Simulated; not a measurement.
Two G0W0 runs on ZnSe (Stilleite).

Symmetry: F-43m, No. 216, cubic system. The conventional cell has a = 5.668 Å, b = 5.668 Å, c = 5.668 Å, α = 90.00°, β = 90.00°, γ = 90.00°. Nearest to Zn lie 4 Se at 2.45 Å. Nearest to Se lie 4 Zn at 2.45 Å. Farther neighbours and most contacts between anions are not listed.

```
Zn Se
1.0
     0.00000    2.83380    2.83380
     2.83380    0.00000    2.83380
     2.83380    2.83380    0.00000
Zn Se
1 1
Direct
  0.00000 0.00000 0.00000
  0.25000 0.25000 0.25000
```

The cell and positions come from the Crystallography Open Database and are kept as given unless a step says otherwise. PAW set soft_1, made with PBE.

The first (start PBE, 4×4×4 mesh, 135 empty bands, screening to 120 eV; 1 × NVIDIA H100 80GB HBM3 (shared by 6 runs) with 3 threads of AMD EPYC 7R13 (Zen 3), shared host) gave, on its mesh: starting gap 1.27 eV, G0W0 gap 2.31 eV, RPA ε∞ (mean) 13.66, 19 s.

Question: The second changes mesh from 4×4×4 to 6×6×6 and frequency model from contour deformation to plasmon pole. What does it give?

It gave: starting gap 1.28 eV, G0W0 gap 2.42 eV, RPA ε∞ (mean) 8.53, 21 s. The G0W0 gap moves by +0.11 eV, +0.01 eV from the start and +0.10 eV from the correction. Σc changes by −0.23 eV at the valence top and +0.35 eV at the conduction bottom, and Σx − Vxc between them by −0.47 eV.

Limits: not at the basis limit; no spin-orbit coupling; coarse k mesh.

[Paths, hosts, dates, memory and timing lines, banners, echoed tables and standing remarks are left out of the program output.]

[Logs are printed without paths, hosts, clocks, repeated set-up lines and the standing remarks that a program may print on its own settings, such as how far it seeks lower states.]

[Runs of the session that timed out or met a known fault of the program may be left out.]

[Cells called generated may have been cut or substituted from an entry of the Crystallography Open Database or the Materials Project.]

[Hosts, paths, dates, database ids (printed as entryN), source tags and the programs' standing remarks are cut or masked in the printed files.]
